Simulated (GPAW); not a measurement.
**Local fields in the dielectric function of AlP (F-43m)**

What do local fields and a kernel do to the response of AlP (F-43m)?

Method: PBE and many-body steps on it, plane waves, in GPAW 26.7.0.

Most raw output is cut from this account.

**1. Set-up**

Symmetry: F-43m, No. 216, cubic system. Conventional cell: a = 5.473 Å, b = 5.473 Å, c = 5.473 Å, α = 90.00°, β = 90.00°, γ = 90.00°. Nearest to Al lie 4 P at 2.37 Å. P has 4 Al at 2.37 Å nearest. Farther neighbours are not listed.

As a file:

```xyz
2
Lattice="0.0000 2.7365 2.7365 2.7365 0.0000 2.7365 2.7365 2.7365 0.0000" Properties=species:S:1:pos:R:3 pbc="T T T"
Al    0.0000    0.0000    0.0000
P     4.1047    4.1047    4.1047
```

The cell and positions are those that the Materials Project relaxed with its own functionals (PBE, PBE+U or r2SCAN), kept fixed.

**2. Empty states on the mesh, 10×10×10 mesh, 54 bands**

This step: GPAW 26.7.0; DFT, PBE, plane waves, PAW.

The sums over transitions need many empty states on a uniform mesh; this step solves for them.

File run.py:

```python
import json
import numpy as np
from gpaw.mpi import world
from gpaw import GPAW

calc = GPAW('gs.gpw').fixed_density(kpts={'size': (10, 10, 10), 'gamma': True},
    nbands=63,
    convergence={'bands': 54},
    txt='nscf.txt')
calc.write('full.gpw', mode='all')
res = {}
kpts = calc.get_ibz_k_points()
res['kpts'] = kpts
res['eigenvalues'] = [calc.get_eigenvalues(kpt=k) for k in range(len(kpts))]
res['n_electrons'] = calc.get_number_of_electrons()

if world.rank == 0:
    with open('result.json', 'w') as f:
        json.dump(res, f, default=lambda x: x.tolist())
```

On the command line:

```console
$ mpirun -n 4 gpaw python run.py
```

Elapsed: 15 s, on 4 MPI ranks of Arm Neoverse V1, shared host; peak memory 0.75 GiB.

Numbers from this step:

| Quantity | Value |
| --- | --- |
| gap | 1.591 eV |
| k of the valence top | 0, 0, 0 |
| k of the conduction bottom | 0.5, 0.5, 0 |
| least direct gap | 3.240 eV |
| k points computed | 47 |
| lowest point of the top converged band, above the valence top | 51.4234 eV |

On this mesh the gap is 1.591 eV.

**3. RPA response**

The response function is computed on a frequency grid, with local fields up to the given cutoff.

This step: linear response, RPA, on PBE, plane waves, PAW.

File run.py:

```python
import json
import numpy as np
from gpaw.mpi import world
from gpaw.response.df import DielectricFunction

df = DielectricFunction('full.gpw',
    ecut=50,
    nbands=54,
    eta=0.2,
    frequencies={'type': 'nonlinear', 'domega0': 0.05, 'omega2': 10.0},
    intraband=False,
    txt='df.txt')
res = {'optical': {}, 'eels': []}
for d in 'x':
    y0, y = df.get_dielectric_function(direction=d, xc='RPA', filename=None)
    res['optical'][d] = [y0.real, y0.imag, y.real, y.imag]
res['w'] = df.get_frequencies()
for q_c in [[0.1, 0, 0], [0.2, 0, 0], [0.5, 0, 0], [0.8, 0, 0], [1.2, 0, 0]]:
    res['eels'].append(df.get_eels_spectrum(q_c=q_c, xc='RPA', filename=None))

if world.rank == 0:
    with open('result.json', 'w') as f:
        json.dump(res, f, default=lambda x: x.tolist())
```

On the command line:

```console
$ mpirun -n 4 gpaw python run.py
```

The job ended after 13 s (4 MPI ranks; peak memory 1 GiB; 50 s of CPU time).

This step gave:

```
ε at zero frequency           : 7.665
the same without local fields : 8.697
```

The static value is 7.67.

RPA, broadening 0.2 eV. ε₂ against photon energy; read off at these points:

| photon energy (eV) | xx, no local fields | xx, local fields |
| --- | --- | --- |
| 0.0 | 0 | 0 |
| 1.0 | 0.148 | 0.123 |
| 2.0 | 0.422 | 0.353 |
| 3.0 | 1.64 | 1.40 |
| 4.0 | 15.4 | 12.2 |
| 4.4 | 23.8 | 19.2 |
| 5.0 | 17.3 | 14.0 |
| 6.0 | 9.30 | 8.82 |
| 7.0 | 4.33 | 4.09 |
| 8.0 | 3.60 | 3.63 |
| 9.0 | 1.70 | 1.89 |
| 10.0 | 1.12 | 1.46 |
| 11.0 | 0.772 | 1.23 |
| 12.0 | 0.631 | 0.797 |
| 13.0 | 0.402 | 0.570 |
| 14.0 | 0.278 | 0.364 |
| 15.0 | 0.318 | 0.380 |
| 16.0 | 0.215 | 0.331 |
| 17.0 | 0.168 | 0.293 |
| 18.0 | 0.153 | 0.259 |
| 19.0 | 0.0828 | 0.181 |
| 20.0 | 0.0700 | 0.130 |
| 21.0 | 0.0720 | 0.135 |
| 22.0 | 0.0566 | 0.118 |
| 23.0 | 0.0460 | 0.103 |
| 24.0 | 0.0406 | 0.0892 |
| 25.0 | 0.0373 | 0.0956 |
| 26.0 | 0.0227 | 0.0949 |
| 27.0 | 0.0272 | 0.0779 |
| 28.0 | 0.0251 | 0.0704 |
| 29.0 | 0.0183 | 0.0447 |
| 30.0 | 0.0218 | 0.0356 |
| 31.0 | 0.0175 | 0.0260 |
| 32.0 | 0.0165 | 0.0232 |
| 33.0 | 0.0156 | 0.0198 |
| 34.0 | 0.0137 | 0.0164 |
| 35.0 | 0.0141 | 0.0152 |
| 36.0 | 0.0123 | 0.0133 |
| 37.0 | 0.0136 | 0.0136 |
| 38.0 | 0.0153 | 0.0142 |
| 39.0 | 0.0157 | 0.0157 |

Optical limit, local fields. The loss function, xx by energy loss; read off at these points:

| energy loss (eV) | loss function, xx |
| --- | --- |
| 0.0 | 0 |
| 1.0 | 0.00195 |
| 2.0 | 0.00431 |
| 3.0 | 0.00905 |
| 4.0 | 0.0301 |
| 5.0 | 0.0708 |
| 6.0 | 0.0854 |
| 7.0 | 0.144 |
| 8.0 | 0.193 |
| 9.0 | 0.238 |
| 10.0 | 0.276 |
| 11.0 | 0.338 |
| 12.0 | 0.589 |
| 13.0 | 0.767 |
| 14.0 | 1.56 |
| 15.0 | 2.52 |
| 16.0 | 3.02 |
| 16.4 | 3.31 |
| 17.0 | 2.79 |
| 18.0 | 2.25 |
| 19.0 | 2.02 |
| 20.0 | 0.982 |
| 21.0 | 0.711 |
| 22.0 | 0.518 |
| 23.0 | 0.375 |
| 24.0 | 0.276 |
| 25.0 | 0.255 |
| 26.0 | 0.259 |
| 27.0 | 0.192 |
| 28.0 | 0.169 |
| 29.0 | 0.101 |
| 30.0 | 0.0743 |
| 31.0 | 0.0505 |
| 32.0 | 0.0423 |
| 33.0 | 0.0348 |
| 34.0 | 0.0274 |
| 35.0 | 0.0244 |
| 36.0 | 0.0207 |
| 37.0 | 0.0205 |
| 38.0 | 0.0208 |
| 39.0 | 0.0224 |

RPA, local fields; q along the first reciprocal vector. -Im 1/eps(q) against energy loss; read off at these points:

| energy loss (eV) | q = 0.199 1/A | q = 0.398 1/A | q = 0.994 1/A | q = 1.591 1/A | q = 2.386 1/A |
| --- | --- | --- | --- | --- | --- |
| 0.0 | 0 | 0 | 0 | 0 | 0 |
| 2.0 | 0.00398 | 0.00364 | 0.00244 | 0.00184 | 0.00153 |
| 4.0 | 0.0280 | 0.0197 | 0.0139 | 0.0122 | 0.0161 |
| 6.0 | 0.0992 | 0.0835 | 0.0529 | 0.0682 | 0.0681 |
| 8.0 | 0.163 | 0.183 | 0.120 | 0.129 | 0.110 |
| 10.0 | 0.300 | 0.257 | 0.197 | 0.173 | 0.121 |
| 12.0 | 0.578 | 0.536 | 0.335 | 0.168 | 0.105 |
| 14.0 | 1.33 | 1.17 | 0.533 | 0.249 | 0.125 |
| 16.0 | 3.00 | 2.40 | 0.929 | 0.336 | 0.135 |
| 17.4 | 2.99 | 2.92 | 1.13 | 0.415 | 0.171 |
| 18.0 | 2.59 | 2.90 | 1.34 | 0.466 | 0.226 |
| 20.0 | 1.10 | 1.44 | 1.84 | 0.700 | 0.271 |
| 21.2 | 0.694 | 0.864 | 2.10 | 0.797 | 0.275 |
| 22.0 | 0.553 | 0.672 | 1.85 | 0.976 | 0.281 |
| 24.0 | 0.307 | 0.372 | 0.822 | 1.05 | 0.295 |
| 26.0 | 0.244 | 0.232 | 0.431 | 0.975 | 0.368 |
| 28.0 | 0.139 | 0.118 | 0.201 | 0.703 | 0.337 |
| 30.0 | 0.0683 | 0.0735 | 0.137 | 0.471 | 0.323 |
| 32.0 | 0.0450 | 0.0482 | 0.0876 | 0.311 | 0.319 |
| 34.0 | 0.0309 | 0.0372 | 0.0657 | 0.232 | 0.418 |
| 36.0 | 0.0243 | 0.0277 | 0.0570 | 0.164 | 0.348 |
| 38.0 | 0.0249 | 0.0264 | 0.0455 | 0.114 | 0.285 |

**4. ALDA response**

This step: linear response, ALDA, on PBE, plane waves, PAW.

run.py: that of step 3 with these lines changed.

```diff
@@ -14,7 +14,7 @@
 for d in 'x':
-    y0, y = df.get_dielectric_function(direction=d, xc='RPA', filename=None)
+    y0, y = df.get_dielectric_function(direction=d, xc='ALDA', filename=None)
     res['optical'][d] = [y0.real, y0.imag, y.real, y.imag]
 res['w'] = df.get_frequencies()
-for q_c in [[0.1, 0, 0], [0.2, 0, 0], [0.5, 0, 0], [0.8, 0, 0], [1.2, 0, 0]]:
-    res['eels'].append(df.get_eels_spectrum(q_c=q_c, xc='RPA', filename=None))
+for q_c in [[0.5, 0, 0]]:
+    res['eels'].append(df.get_eels_spectrum(q_c=q_c, xc='ALDA', filename=None))
```

On the command line:

```console
$ mpirun -n 4 gpaw python run.py
```

The job ended after 5.6 s (4 MPI ranks; peak memory 1.1 GiB).

Numbers from this step:

- ε at zero frequency: 8.137
- the same without local fields: 8.697

The static value is 8.14.

**5. RPA response, local-field cutoff (10×10×10 mesh, 54 bands, screening to 100 eV, broadening 0.2 eV)**

This step: linear response, RPA, on PBE, plane waves, PAW.

run.py: that of step 4 with these lines changed.

```diff
@@ -6,3 +6,3 @@
 df = DielectricFunction('full.gpw',
-    ecut=50,
+    ecut=100,
     nbands=54,
@@ -14,3 +14,3 @@
 for d in 'x':
-    y0, y = df.get_dielectric_function(direction=d, xc='ALDA', filename=None)
+    y0, y = df.get_dielectric_function(direction=d, xc='RPA', filename=None)
     res['optical'][d] = [y0.real, y0.imag, y.real, y.imag]
@@ -18,3 +18,3 @@
 for q_c in [[0.5, 0, 0]]:
-    res['eels'].append(df.get_eels_spectrum(q_c=q_c, xc='ALDA', filename=None))
+    res['eels'].append(df.get_eels_spectrum(q_c=q_c, xc='RPA', filename=None))
```

On the command line:

```console
$ mpirun -n 4 gpaw python run.py
```

Run time: 7.8 s. Hardware: 4 MPI ranks; peak memory 1.5 GiB.

Numbers from this step:

```yaml
eps_at_zero_frequency: 7.513
the_same_without_local_fields: 8.697
```

The static value is 7.51.

RPA, broadening 0.2 eV. The ε₂ by photon energy; read off at these points:

| photon energy (eV) | xx, no local fields | xx, local fields |
| --- | --- | --- |
| 0.0 | 0 | 0 |
| 1.0 | 0.148 | 0.118 |
| 2.0 | 0.422 | 0.337 |
| 3.0 | 1.64 | 1.31 |
| 4.0 | 15.4 | 11.4 |
| 4.4 | 23.8 | 18.4 |
| 5.0 | 17.3 | 13.7 |
| 6.0 | 9.30 | 9.04 |
| 7.0 | 4.33 | 4.15 |
| 8.0 | 3.60 | 3.69 |
| 9.0 | 1.70 | 1.92 |
| 10.0 | 1.12 | 1.49 |
| 11.0 | 0.772 | 1.26 |
| 12.0 | 0.631 | 0.818 |
| 13.0 | 0.402 | 0.586 |
| 14.0 | 0.278 | 0.369 |
| 15.0 | 0.318 | 0.389 |
| 16.0 | 0.215 | 0.338 |
| 17.0 | 0.168 | 0.297 |
| 18.0 | 0.153 | 0.266 |
| 19.0 | 0.0828 | 0.185 |
| 20.0 | 0.0700 | 0.133 |
| 21.0 | 0.0720 | 0.139 |
| 22.0 | 0.0566 | 0.120 |
| 23.0 | 0.0460 | 0.105 |
| 24.0 | 0.0406 | 0.0898 |
| 25.0 | 0.0373 | 0.0935 |
| 26.0 | 0.0227 | 0.0970 |
| 27.0 | 0.0272 | 0.0796 |
| 28.0 | 0.0251 | 0.0718 |
| 29.0 | 0.0183 | 0.0457 |
| 30.0 | 0.0218 | 0.0360 |
| 31.0 | 0.0175 | 0.0261 |
| 32.0 | 0.0165 | 0.0230 |
| 33.0 | 0.0156 | 0.0196 |
| 34.0 | 0.0137 | 0.0161 |
| 35.0 | 0.0141 | 0.0148 |
| 36.0 | 0.0123 | 0.0132 |
| 37.0 | 0.0136 | 0.0129 |
| 38.0 | 0.0153 | 0.0129 |
| 39.0 | 0.0157 | 0.0147 |

**6. RPA response, fewer bands (10×10×10 mesh, 6 bands, screening to 50 eV, broadening 0.2 eV)**

run.py: that of step 5 with these lines changed.

```diff
@@ -6,4 +6,4 @@
 df = DielectricFunction('full.gpw',
-    ecut=100,
-    nbands=54,
+    ecut=50,
+    nbands=6,
     eta=0.2,
@@ -17,3 +17,3 @@
 res['w'] = df.get_frequencies()
-for q_c in [[0.5, 0, 0]]:
+for q_c in []:
     res['eels'].append(df.get_eels_spectrum(q_c=q_c, xc='RPA', filename=None))
```

On the command line:

```console
$ mpirun -n 4 gpaw python run.py
```

The job ended after 4.1 s (4 MPI ranks; peak memory 0.65 GiB).

This step gave:

- ε at zero frequency: 7.004
- the same without local fields: 7.597

**7. RPA response, scissors (10×10×10 mesh, 54 bands, screening to 50 eV, broadening 0.2 eV)**

run.py: that of step 6 with these lines changed.

```diff
@@ -7,3 +7,3 @@
     ecut=50,
-    nbands=6,
+    nbands=54,
     eta=0.2,
@@ -11,2 +11,3 @@
     intraband=False,
+    eshift=0.5,
     txt='df.txt')
```

On the command line:

```console
$ mpirun -n 4 gpaw python run.py
```

It took 4.2 s on 4 MPI ranks; peak memory 0.67 GiB; 16 s of CPU time.

This step gave:

```yaml
eps_at_zero_frequency: 7.088
the_same_without_local_fields: 7.990
```

The static value is 7.09.

**8. RPA response, q off the mesh (10×10×10 mesh, 54 bands, screening to 30 eV, broadening 0.2 eV)**

run.py: that of step 7 with these lines changed.

```diff
@@ -6,3 +6,3 @@
 df = DielectricFunction('full.gpw',
-    ecut=50,
+    ecut=30,
     nbands=54,
@@ -11,3 +11,2 @@
     intraband=False,
-    eshift=0.5,
     txt='df.txt')
@@ -18,3 +17,3 @@
 res['w'] = df.get_frequencies()
-for q_c in []:
+for q_c in [[0.137, 0, 0]]:
     res['eels'].append(df.get_eels_spectrum(q_c=q_c, xc='RPA', filename=None))
```

On the command line:

```console
$ mpirun -n 4 gpaw python run.py
```

Run time: 14 s. Hardware: 4 MPI ranks; peak memory 0.97 GiB.

The run stopped with an error after 14 s.

The program's words: ValueError: Requested k-point is not on the grid. Please check that your q-points of interest are commensurate with the k-point grid.

The fault put into this input: q off the mesh.

**9. The runs together**

Times are wall times on 4 MPI ranks of Arm Neoverse V1, shared host, good to a factor of about two.

| run | ε(0) | without local fields | time |
| --- | --- | --- | --- |
| RPA response | 7.67 | 8.70 | 13 s |
| ALDA response | 8.14 | 8.70 | 5.6 s |
| RPA response, local-field cutoff (10×10×10 mesh, 54 bands, screening to 100 eV, broadening 0.2 eV) | 7.51 | 8.70 | 7.8 s |
| RPA response, fewer bands (10×10×10 mesh, 6 bands, screening to 50 eV, broadening 0.2 eV) | 7.00 | 7.60 | 4.1 s |
| RPA response, scissors (10×10×10 mesh, 54 bands, screening to 50 eV, broadening 0.2 eV) | 7.09 | 7.99 | 4.2 s |

**10. Results**

```yaml
rpa_response: ε(0) 7.67
alda_response: ε(0) 8.14
rpa_response_local_field_cutoff_10x10x10_mesh_54_bands_screening_to_100_ev_broadening_0p2_ev: ε(0) 7.51
rpa_response_fewer_bands_10x10x10_mesh_6_bands_screening_to_50_ev_broadening_0p2_ev: ε(0) 7.00
rpa_response_scissors_10x10x10_mesh_54_bands_screening_to_50_ev_broadening_0p2_ev: ε(0) 7.09
```

**Reading.** In the optical limit the electronic ε(0) is 7.67, against 8.70 without local fields. ALDA response: ε(0) = 8.14. RPA response, local-field cutoff (10×10×10 mesh, 54 bands, screening to 100 eV, broadening 0.2 eV): ε(0) = 7.51. RPA response, fewer bands (10×10×10 mesh, 6 bands, screening to 50 eV, broadening 0.2 eV): ε(0) = 7.00. RPA response, scissors (10×10×10 mesh, 54 bands, screening to 50 eV, broadening 0.2 eV): ε(0) = 7.09. ε(0) converges slowly with a Γ-centred mesh, and this one is not shown settled. Unless a shift is named, the levels are those of the density functional, and only a kernel with a long-range part can bind an exciton.

[Paths, hosts, dates, memory and timing lines, banners, echoed tables and standing remarks are left out of the program output.]

[Logs are printed without paths, hosts, clocks, repeated set-up lines and the standing remarks that a program may print on its own settings, such as how far it seeks lower states.]

[Runs of the session that timed out or met a known fault of the program may be left out.]

[Hosts, paths, dates, database ids (printed as entryN), source tags and the programs' standing remarks are cut or masked in the printed files.]
